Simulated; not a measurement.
**BaCeO3 (Pm-3m): from the cell to its phonons**

How does BaCeO3 (Pm-3m) vibrate, and is this structure a minimum?

Calculated with an electronic-structure code; DFT PBEsol+U, scalar-relativistic, plane waves, PAW.

The database entry behind the starting cell is an old determination (1934), so it need not match the best structure at ambient conditions.

## Step 1: Starting point

It takes space group Pm-3m (No. 221, cubic). The conventional cell has a = 4.377 Å, b = 4.377 Å, c = 4.377 Å, α = 90.00°, β = 90.00°, γ = 90.00°. Nearest to Ba lie 12 O at 3.10 Å. Nearest to Ce lie 6 O at 2.19 Å. Nearest to O lie 2 Ce at 2.19 Å and 4 Ba at 3.10 Å. Farther neighbours and most contacts between anions are not listed.

## Step 2: Relaxation

The cell and atoms are relaxed, since residual forces and stress would shift the frequencies.

The input, input.yaml:

```yaml
crystal:
  lattice:
    - [4.377, 0.0, 0.0]
    - [0.0, 4.377, 0.0]
    - [0.0, 0.0, 4.377]
  atoms:
    - { symbol: Ba, position: [0.0, 0.0, 0.0] }
    - { symbol: Ce, position: [0.5, 0.5, 0.5] }
    - { symbol: O, position: [0.5, 0.5, 0.0] }
    - { symbol: O, position: [0.0, 0.5, 0.5] }
    - { symbol: O, position: [0.5, 0.0, 0.5] }
kpoints:
  mp_grid: { grid: [4, 4, 4] }
hamiltonian:
  xc: pbesol
  hubbard: { sites: [{ species: Ce, l: f, u_eff: 5.0 }] }
scf:
  occupations: { method: gaussian, width: 0.02 }
output:
  forces: true
  stress: true
  eigenvalues: true
relax:
  adjacent_minimum: "off"
  f_tol: 0.005
  max_steps: 80
  cell: { stress_tol: 0.05 }
```

Started as:

```
> dft run input.yaml --threads 8 --pin off --max-ram 14336MiB --backend cpu --events-out ev --progress --plain --runs-dir out
```

Numbers of over 12 decimals in the logs are rounded to 6 here.

Output:

```text
Ba: projections on atomic orbitals take those of the free atom [Kr 4d10] 5s2 5p6 6s2, of charge +0.00 (hamiltonian.pseudopotentials.projection_atoms); the dataset's partial waves leave at most 9.7e-6 of an orbital's norm unspanned inside its sphere
Ce: projections on atomic orbitals take those of the free atom [Kr 4d10] 4f1 5s2 5p6 5d1 6s2, of charge +0.00 (hamiltonian.pseudopotentials.projection_atoms); the dataset's partial waves leave at most 1.4e-5 of an orbital's norm unspanned inside its sphere
O: projections on atomic orbitals take those of the free atom [He] 2s2 2p4, of charge +0.00 (hamiltonian.pseudopotentials.projection_atoms); the dataset's partial waves leave at most 1.9e-8 of an orbital's norm unspanned inside its sphere
band count auto-derived: 30, from the close of a first SCF at 25 (N_el = 40.0; filled up to band 20; 25 by the electrons, moments and atoms)
Engine: dft, x86_64-unknown-linux-gnu
Pseudopotentials: kind: paw
Pseudopotential: Ba, paw, valence charge 10, recommended cutoff 420 eV (normal), Ba.paw
Pseudopotential: Ce, paw, valence charge 12, recommended cutoff 420 eV (normal), Ce.paw
Pseudopotential: O, paw, valence charge 6, recommended cutoff 420 eV (normal), O.paw
Functional definition: PBEsol
  exchange = pbesol_x
  correlation = pbesol_c
Crystal: 5 atoms, lattice volume = 83.855 Å³
Basis set: ecut = 420 eV, 1647 PW (Γ), exchange–correlation on 60×60×60 points (8 copies of the dense FFT grid, shifted against one another)
Bands: 25, of which v1, the nominal top of the filled ones, is band 20 counted from 1 (19 counted from 0)
Symmetry: 48 space group operations
Space group: Pm-3m (ITA 221), of the structure as read, at distance tolerance 4.4e-5 Å
k-points: 10 of 64
Non-local potential: Ba, projectors of the file, l = 0: 3, l = 1: 2, l = 2: 2, l = 3: 2
Non-local potential: Ce, projectors of the file, l = 0: 3, l = 1: 2, l = 2: 2, l = 3: 3
Non-local potential: O, projectors of the file, l = 0: 2, l = 1: 2, l = 2: 1
PAW form: soft (Blöchl's): semilocal exchange-correlation on the pseudo side does not see the compensation charge
PAW frozen core: Ba, regenerated for the run's functional, and the local potential with it (the file was generated under x = pbe(κ = 0.804, μ = 0.219515), c = pbe(β = 0.066725))
PAW frozen core: Ce, regenerated for the run's functional, and the local potential with it (the file was generated under x = pbe(κ = 0.804, μ = 0.219515), c = pbe(β = 0.066725))
PAW frozen core: O, regenerated for the run's functional, and the local potential with it (the file was generated under x = pbe(κ = 0.804, μ = 0.219515), c = pbe(β = 0.066725))
PAW one-centre angular grid: Ba, 194 points (default); XC on 64 Gauss nodes
PAW one-centre angular grid: Ce, 590 points (default); XC on 64 Gauss nodes
PAW one-centre angular grid: O, 110 points (default); XC on 64 Gauss nodes
Initial density: superposition of atomic densities (chi_scale 0.1, normalization cell, long waves kept (reshape's long-wave potential 0.00 eV rms))
Initial wavefunctions: pseudopotential atomic-orbital guess
Functional: x = pbesol(κ = 0.804, μ = 0.123457), c = pbesol(β = 0.046)
SCF iter   1: F=—  HF=-14039.570955 eV  |F-HF|=—  |Δ(HF+E_count)|=         —  Δρ=1.45e-1  dr2=8.48e0  ethr=3.10e-3  ⟨swp⟩=11.9  Hψ=1704  notcnv=0
preconditioner: auto → Resta (q_TF=auto, 2.412 Å⁻¹)  ε∞=4.3  [insulator: Δε(μ)=2.882 eV  Ē_g=13.374 eV  σ=0.020 eV  W_gap=1.00  n_scr=18 (ndim 8)  ℏωp=24.3 eV  f_vac=0.001  D(μ)=0.00/eV (n_scr^D=0)  ε∞_Penn≈4.3]
SCF iter   2: F=—  HF=-14036.317690 eV  |F-HF|=—  |Δ(HF+E_count)|=    3.25e0  Δρ=6.41e-2  dr2=1.15e0  ethr=3.10e-3  ⟨swp⟩=10.4  Hψ=1242  notcnv=0  defer=13
SCF iter   3: F=—  HF=-14036.008377 eV  |F-HF|=—  |Δ(HF+E_count)|=   3.09e-1  Δρ=1.78e-2  dr2=1.92e-1  ethr=2.88e-3  ⟨swp⟩=6.9  Hψ=838  notcnv=0  defer=13
SCF iter   4: F=—  HF=-14036.002782 eV  |F-HF|=—  |Δ(HF+E_count)|=   5.59e-3  Δρ=9.50e-3  dr2=5.71e-2  ethr=4.79e-4  ⟨swp⟩=5.6  Hψ=620  notcnv=0  defer=11
SCF iter   5: F=—  HF=-14036.012173 eV  |F-HF|=—  |Δ(HF+E_count)|=   9.39e-3  Δρ=7.43e-3  dr2=4.58e-2  ethr=1.43e-4  ⟨swp⟩=6.5  Hψ=721  notcnv=0  defer=15
SCF iter   6: F=—  HF=-14036.003504 eV  |F-HF|=—  |Δ(HF+E_count)|=   8.67e-3  Δρ=1.03e-3  dr2=1.44e-3  ethr=1.15e-4  ⟨swp⟩=7.6  Hψ=758  notcnv=0  defer=8
SCF iter   7: F=—  HF=-14036.004069 eV  |F-HF|=—  |Δ(HF+E_count)|=   5.65e-4  Δρ=1.77e-3  dr2=3.10e-3  ethr=3.60e-6  ⟨swp⟩=5.5  Hψ=590  notcnv=0  defer=7
SCF iter   8: F=—  HF=-14036.003849 eV  |F-HF|=—  |Δ(HF+E_count)|=   2.20e-4  Δρ=1.26e-3  dr2=1.51e-3  ethr=3.60e-6  ⟨swp⟩=2.2  Hψ=310  notcnv=0  defer=6
SCF iter   9: F=—  HF=-14036.003588 eV  |F-HF|=—  |Δ(HF+E_count)|=   2.61e-4  Δρ=2.49e-4  dr2=6.30e-5  ethr=3.60e-6  ⟨swp⟩=4.7  Hψ=500  notcnv=0  defer=7
SCF iter  10: F=—  HF=-14036.003582 eV  |F-HF|=—  |Δ(HF+E_count)|=   6.03e-6  Δρ=2.79e-5  dr2=8.98e-7  ethr=1.57e-7  ⟨swp⟩=2.6  Hψ=414  notcnv=0  defer=7
SCF iter  11: F=-14036.003582 eV  HF=-14036.003582 eV  |F-HF|=2.34e-8  |Δ(HF+E_count)|=   1.31e-7  Δρ=4.65e-6  dr2=2.56e-8  ethr=2.50e-10  ⟨swp⟩=12.1  Hψ=2137  notcnv=0
SCF 1, on 25 bands, converged in 11 iterations: F = -14036.003582 eV; the run's SCF on all bands comes behind
  greatest PAW one-centre occupation: 0.993 electrons in one spin orbital (limit 2), on the Ce atom at site 1 (counted from 0), in its partial waves of l = 0
Bands: 30, of which v1, the nominal top of the filled ones, is band 20 counted from 1 (19 counted from 0)
Initial density: handed on by an earlier stage of this run
iter 1 solved again at ethr=6.21e-7 eV; its pass at ethr=3.10e-3 eV (dr2=2.48e-4 eV) is discarded
SCF iter   1: F=—  HF=-14036.003578 eV  |F-HF|=—  |Δ(HF+E_count)|=         —  Δρ=4.44e-6  dr2=2.38e-8  ethr=6.21e-7  ⟨swp⟩=3.0  Hψ=2442  notcnv=0
eigensolver tolerance schedule: the retry pair's looser diagonalisation over-reported the residual by 10429.71 of it (diagonalisation noise at an unbounded share of the residual, at the tolerance the schedule requests for it); recorded, not acted on — ethr = c·dr2/N_el stays at c = 1.0e-1
preconditioner: auto → Resta (q_TF=auto, 2.412 Å⁻¹)  ε∞=5.0  [insulator: Δε(μ)=2.945 eV  Ē_g=12.100 eV  σ=0.020 eV  W_gap=1.00  n_scr=18 (ndim 8)  ℏωp=24.3 eV  f_vac=0.002  D(μ)=0.00/eV (n_scr^D=0)  ε∞_Penn≈5.0]
SCF iter   2: F=—  HF=-14036.003582 eV  |F-HF|=—  |Δ(HF+E_count)|=   4.24e-6  Δρ=2.69e-6  dr2=5.64e-9  ethr=5.95e-11  ⟨swp⟩=7.6  Hψ=1542  notcnv=0
SCF iter   3: F=-14036.003582 eV  HF=-14036.003582 eV  |F-HF|=3.58e-10  |Δ(HF+E_count)|=  8.93e-10  Δρ=6.98e-7  dr2=6.37e-10  ethr=1.41e-11  ⟨swp⟩=2.0  Hψ=858  notcnv=0
[...]
Crystal: 5 atoms, lattice volume = 86.789 Å³
iter 1 solved again at ethr=1.06e-5 eV; its pass at ethr=3.10e-3 eV (dr2=4.25e-3 eV) is discarded
SCF iter   1: F=—  HF=-14036.035573 eV  |F-HF|=—  |Δ(HF+E_count)|=         —  Δρ=2.81e-3  dr2=4.25e-3  ethr=1.06e-5  ⟨swp⟩=1.6  Hψ=1710  notcnv=0
preconditioner: auto → Resta (q_TF=auto, 2.398 Å⁻¹)  ε∞=5.0  [insulator: Δε(μ)=2.920 eV  Ē_g=11.917 eV  σ=0.020 eV  W_gap=1.00  n_scr=18 (ndim 8)  ℏωp=23.9 eV  f_vac=0.002  D(μ)=0.00/eV (n_scr^D=0)  ε∞_Penn≈5.0]
SCF iter   2: F=—  HF=-14036.034979 eV  |F-HF|=—  |Δ(HF+E_count)|=   5.94e-4  Δρ=1.39e-3  dr2=2.36e-3  ethr=1.06e-5  ⟨swp⟩=2.4  Hψ=556  notcnv=0
SCF iter   3: F=—  HF=-14036.034655 eV  |F-HF|=—  |Δ(HF+E_count)|=   3.24e-4  Δρ=6.84e-4  dr2=3.14e-4  ethr=5.90e-6  ⟨swp⟩=2.0  Hψ=483  notcnv=0
SCF iter   4: F=—  HF=-14036.034614 eV  |F-HF|=—  |Δ(HF+E_count)|=   4.07e-5  Δρ=1.04e-4  dr2=1.69e-5  ethr=7.86e-7  ⟨swp⟩=2.1  Hψ=546  notcnv=0
SCF iter   5: F=—  HF=-14036.034617 eV  |F-HF|=—  |Δ(HF+E_count)|=   2.58e-6  Δρ=5.61e-5  dr2=1.77e-6  ethr=4.22e-8  ⟨swp⟩=2.4  Hψ=517  notcnv=0
SCF iter   6: F=—  HF=-14036.034617 eV  |F-HF|=—  |Δ(HF+E_count)|=   5.89e-8  Δρ=2.60e-5  dr2=5.50e-7  ethr=1.25e-9  ⟨swp⟩=7.5  Hψ=1565  notcnv=0
SCF iter   7: F=-14036.034617 eV  HF=-14036.034617 eV  |F-HF|=4.07e-9  |Δ(HF+E_count)|=   5.41e-8  Δρ=3.28e-6  dr2=6.91e-9  ethr=1.25e-9  ⟨swp⟩=5.9  Hψ=1325  notcnv=0
SCF 4 converged in 7 iterations: F = -14036.034617 eV  dr2 = 6.91e-9
relax step   3: F+E_penalty+E_count = -14036.03461702 eV  Δ(F+E_penalty+E_count) = -3.349e-2 eV  max|allowed force component| = 3.681e-29 eV/Å  Δτ_max = 0.0000 Å  P = -0.170 GPa  Ω = 86.789 Å³  energy of the carried Pulay correction = -8.848e-3 eV  (7 SCF iters, dr2 threshold 5.00e-7 eV, accepted)
[...]
relax step   4: F+E_penalty+E_count = -14036.03500333 eV  Δ(F+E_penalty+E_count) = -3.863e-4 eV  max|allowed force component| = 5.082e-30 eV/Å  Δτ_max = 0.0000 Å  P = -0.002 GPa  Ω = 86.679 Å³  energy of the carried Pulay correction = -8.521e-3 eV  (4 SCF iters, dr2 threshold 7.20e-8 eV, accepted)
[...]
relax step   5: F+E_penalty+E_count = -14036.04583052 eV  Δ(F+E_penalty+E_count) = -1.083e-2 eV  max|allowed force component| = 2.142e-29 eV/Å  Δτ_max = 0.0000 Å  P = +0.186 GPa  Ω = 86.679 Å³  stress off target by 1.86e-1 GPa  SCF on the basis re-selected at this cell (its energy is not comparable with the rows above)  (7 SCF iters)
[...]
relax step   6: F+E_penalty+E_count = -14036.04555014 eV  Δ(F+E_penalty+E_count) = +2.804e-4 eV  max|allowed force component| = 1.040e-29 eV/Å  Δτ_max = 0.0000 Å  P = +0.006 GPa  Ω = 86.801 Å³  energy of the carried Pulay correction = -3.534e-4 eV  (4 SCF iters, dr2 threshold 8.62e-8 eV, accepted)
iter 1 solved again at ethr=6.55e-7 eV; its pass at ethr=3.10e-3 eV (dr2=2.62e-4 eV) is discarded
SCF iter   1: F=—  HF=-14036.045554 eV  |F-HF|=—  |Δ(HF+E_count)|=         —  Δρ=5.55e-6  dr2=5.08e-8  ethr=6.55e-7  ⟨swp⟩=3.0  Hψ=2484  notcnv=0
eigensolver tolerance schedule: the retry pair's looser diagonalisation over-reported the residual by 5156.83 of it (diagonalisation noise at an unbounded share of the residual, at the tolerance the schedule requests for it); recorded, not acted on — ethr = c·dr2/N_el stays at c = 1.0e-1
preconditioner: auto → Resta (q_TF=auto, 2.398 Å⁻¹)  ε∞=5.0  [insulator: Δε(μ)=2.881 eV  Ē_g=11.894 eV  σ=0.020 eV  W_gap=1.00  n_scr=18 (ndim 8)  ℏωp=23.9 eV  f_vac=0.003  D(μ)=0.00/eV (n_scr^D=0)  ε∞_Penn≈5.0]
SCF iter   2: F=—  HF=-14036.045550 eV  |F-HF|=—  |Δ(HF+E_count)|=   3.80e-6  Δρ=3.68e-6  dr2=2.14e-8  ethr=1.27e-10  ⟨swp⟩=2.9  Hψ=563  notcnv=0
SCF iter   3: F=—  HF=-14036.045550 eV  |F-HF|=—  |Δ(HF+E_count)|=   5.30e-9  Δρ=1.82e-6  dr2=3.02e-9  ethr=5.35e-11  ⟨swp⟩=2.0  Hψ=403  notcnv=0
SCF iter   4: F=—  HF=-14036.045550 eV  |F-HF|=—  |Δ(HF+E_count)|=  1.27e-11  Δρ=1.07e-6  dr2=1.09e-9  ethr=7.56e-12  ⟨swp⟩=2.0  Hψ=457  notcnv=0
SCF iter   5: F=—  HF=-14036.045550 eV  |F-HF|=—  |Δ(HF+E_count)|=  7.46e-11  Δρ=3.44e-7  dr2=1.12e-10  ethr=2.72e-12  ⟨swp⟩=2.2  Hψ=396  notcnv=0
SCF iter   6: F=-14036.045550 eV  HF=-14036.045550 eV  |F-HF|=9.09e-12  |Δ(HF+E_count)|=  3.64e-11  Δρ=6.83e-8  dr2=3.97e-12  ethr=1.00e-12  ⟨swp⟩=5.0  Hψ=972  notcnv=0
SCF 8 converged in 6 iterations: F = -14036.045550 eV  dr2 = 3.97e-12
relax step   7: F+E_penalty+E_count = -14036.04555016 eV  Δ(F+E_penalty+E_count) = -1.209e-8 eV  max|allowed force component| = 6.824e-30 eV/Å  Δτ_max = 0.0000 Å  P = +0.008 GPa  Ω = 86.801 Å³  stress off target by 7.76e-3 GPa  SCF on the basis re-selected at this cell (its energy is not comparable with the rows above)  (6 SCF iters)
basis re-selected at this cell: Δ(F+E_penalty+E_count) = -1.209e-8 eV, ΔP = +0.002 GPa vs the last step (what re-selecting the basis moved, of the pressure what is left beyond the Pulay correction that the steps carried, after the strain that the cell walked since its last selection, with what the two solves' SCF thresholds leave and, on support functions, any second-order correction that the steps lacked; it is no m [...]
SCF converged after 6 iterations
Free energy (F): -14036.045550 eV
Harris-Foulkes:  -14036.045550 eV  (|F-HF|=9.09e-12)
Internal energy: -14036.045550 eV  (E = F + TS)
E sigma→0 (E₀):  -14036.045550 eV
Fermi energy:    10.591505 eV
--- Per-component energies (eV) ---
  E_band       = -38.022884
  E_kinetic    = 1088.247782
  E_local      = -1745.708578  (includes V_loc(G=0)·N_el)
  E_nonlocal   = 128.598580
  E_hartree    = 633.582098
  E_xc         = -620.145644
  E_vxc        = -679.637454  (∫ρ·V_xc dr)
  E_hubbard    = 1.778013  (on-site DFT+U / exact-exchange correction)
  E_vhub       = 1.609670  (the Hubbard potential's part of the band-sum identity)
  E_paw        = -10972.891354  (= ΣΔE_a)
  E_vpaw       = -98.304317  (= ΣTr[D̂ρ^β])
  E_aug_tail   = 0.007236  (compensation charges beyond the density's cutoff)
  E_ewald      = -2549.997275
  E_core_change = 0.483592  (= ΣΔE_core)
  E_smearing   = -0.000000  (= −TS)
  E_closure    = 0.000000  (closes the sum)
  Σ components = -14036.045550   (vs F -14036.045550, Δ=0.00e0)
--- Forces (eV/Å), atoms counted from 1 ---
  atom   1  Ba    -0.00000000    -0.00000000     0.00000000
  atom   2  Ce     0.00000000    -0.00000000     0.00000000
  atom   3  O     -0.00000000     0.00000000     0.00000000
  atom   4  O      0.00000000    -0.00000000    -0.00000000
  atom   5  O      0.00000000    -0.00000000    -0.00000000
  max |Σ_I F_I| component: 7.95e-30 eV/Å
--- Stress (GPa, compression-positive) ---
        0.007756       0.000000      -0.000000
        0.000000       0.007756      -0.000000
       -0.000000      -0.000000       0.007756
  P = ⅓ Tr σ = 0.0078 GPa (0.078 kbar)
--- Band table (eV; the first three rows and the last of 10) ---
  k-point 0: bands = [... 16 lower, 7.9391, 9.1509, 9.1509, 9.1509, 12.4743, 12.6913, 12.6913, 12.6913, ... 6 higher]
  k-point 1: bands = [... 16 lower, 7.7415, 7.8888, 9.1007, 9.1007, 12.4415, 12.5158, 12.5158, 12.5674, ... 6 higher]
  k-point 2: bands = [... 16 lower, 7.5316, 7.5316, 9.0668, 9.0668, 12.3682, 12.4235, 12.4761, 12.4761, ... 6 higher]
  k-point 9: bands = [... 16 lower, 7.1296, 8.7916, 8.7916, 8.7916, 12.0321, 12.0321, 12.0321, 12.3858, ... 6 higher]
Occupation matrices written to <dir>
--- Relaxed structure (5 steps of the walk, 5 accepted, 2 SCFs on fresh bases) ---
  F+E_penalty+E_count = -14036.04555016 eV   max|allowed force component| = 6.824e-30 eV/Å   (the final SCF, on the basis selected at the relaxed cell)
  cell:  # Å, volume = 86.8009 Å³
    - [4.427666, 0, 0]
    - [0, 4.427666, 0.0]
    - [0, 0, 4.427666]
  atoms:
    - { symbol: Ba, position: [0, 0, 0] }
    - { symbol: Ce, position: [0.5, 0.5, 0.5] }
    - { symbol: O, position: [0.5, 0.5, 0] }
    - { symbol: O, position: [0, 0.5, 0.5] }
    - { symbol: O, position: [0.5, 0, 0.5] }
```

Elapsed: 5 s, on 8 threads of AMD EPYC 7R43, shared host; peak memory 0.52 GiB.

Relaxation path:

| step | energy less that of the first step (eV) | largest force component (eV/Å) | pressure (GPa) | volume (Å³) |
| --- | --- | --- | --- | --- |
| 1 | 0.0000 | 0.0000 | 4.66 | 83.86 |
| 2 | 0.0025 | 0.0000 | -3.46 | 89.10 |
| 3 | -0.0310 | 0.0000 | -0.17 | 86.79 |
| 4 | -0.0314 | 0.0000 | 0.00 | 86.68 |
| 5* | -0.0422 | 0.0000 | 0.19 | 86.68 |
| 6 | -0.0420 | 0.0000 | 0.01 | 86.80 |
| 7* | -0.0420 | 0.0000 | 0.01 | 86.80 |

Relaxation steps marked * repeat the geometry before them on a plane-wave basis chosen anew for their cell, so energy and pressure can jump there.

The run keeps the 48 symmetry operations that it works with, so distortions that break them were not tested.

| conventional cell, symmetrised | before | after | change |
| --- | --- | --- | --- |
| a (Å) | 4.377 | 4.428 | +1.2 % |
| b (Å) | 4.377 | 4.428 | +1.2 % |
| c (Å) | 4.377 | 4.428 | +1.2 % |
| volume (Å³/atom) | 16.77 | 17.36 | +3.5 % |

Final coordinates:

```xyz
5
Lattice="4.4277 0.0000 0.0000 0.0000 4.4277 0.0000 0.0000 0.0000 4.4277" Properties=species:S:1:pos:R:3 pbc="T T T"
Ba    0.0000    0.0000    0.0000
Ce    2.2138    2.2138    2.2138
O     2.2138    2.2138    0.0000
O     0.0000    2.2138    2.2138
O     2.2138    0.0000    2.2138
```

A gap read on the k-mesh alone can miss the band edges.

Numbers from this step:

- pressure: 0.007756 GPa
- gap on the k-mesh: 2.881 eV
- volume per atom: 17.36 Å³
- direct gap on mesh: 3.142 eV

In this step the volume went from 16.77 to 17.36 Å³/atom.

## Step 3: Relaxing to small forces for the phonons

Phonons need a cell at rest on their own settings, so the relaxation is repeated with tight tolerances on forces and stress, using the mesh and the filling of the phonon run that follows.

input.yaml, the sections that differ from step 2:

```yaml
crystal:
  lattice:
    - [4.4276656135, 0.0, 0.0]
    - [0.0, 4.4276656135, 0.0]
    - [0.0, 0.0, 4.4276656135]
  atoms:
    - { symbol: Ba, position: [0.0, 0.0, 0.0] }
    - { symbol: Ce, position: [0.5, 0.5, 0.5] }
    - { symbol: O, position: [0.5, 0.5, 0.0] }
    - { symbol: O, position: [0.0, 0.5, 0.5] }
    - { symbol: O, position: [0.5, 0.0, 0.5] }
scf:
  occupations: { method: fixed }
relax:
  adjacent_minimum: "off"
  f_tol: 0.001
  max_steps: 60
  cell: { stress_tol: 0.01 }
# kpoints, hamiltonian, output: as in step 2
```

Output:

```text
[...]
Crystal: 5 atoms, lattice volume = 86.801 Å³
Basis set: ecut = 420 eV, 1743 PW (Γ), exchange–correlation on 60×60×60 points (8 copies of the dense FFT grid, shifted against one another)
Bands: 25, of which v1, the nominal top of the filled ones, is band 20 counted from 1 (19 counted from 0)
Symmetry: 48 space group operations
[...]
k-points: 10 of 64
[...]
--- Relaxed structure (1 steps of the walk, 1 accepted, 1 SCFs on fresh bases) ---
[...]
cell:  # Å, volume = 86.8009 Å³
    - [4.4276656135, 0.0, 0.0]
    - [0.0, 4.4276656135, 0.0]
    - [0.0, 0.0, 4.4276656135]
  atoms:
    - { symbol: Ba, position: [0.0, 0.0, 0.0] }
    - { symbol: Ce, position: [0.5, 0.5, 0.5] }
    - { symbol: O, position: [0.5, 0.5, 0.0] }
    - { symbol: O, position: [0.0, 0.5, 0.5] }
    - { symbol: O, position: [0.5, 0.0, 0.5] }
[key lines of the parts left out:]
SCF converged after 6 iterations
Free energy (F): -14036.045550 eV
Fermi energy:    9.150915 eV
P = ⅓ Tr σ = 0.0078 GPa (0.078 kbar)
```

The job ended after 1.8 s (8 threads; peak memory 0.56 GiB; 9.3 s of CPU time).

Little changed from the start: no atom moved by 0.005 Å and no cell edge by 0.1 %.

The forces vanish by symmetry and the pressure is 0.008 GPa, within the tolerances set. The cell now holds 17.36 Å³/atom.

(Part 1 of 3 ends here.)

[Logs are printed without paths, hosts, clocks, repeated set-up lines and the standing remarks that a program may print on its own settings, such as how far it seeks lower states.]

[Hosts, paths, dates, database ids (printed as entryN), source tags and the programs' standing remarks are cut or masked in the printed files.]
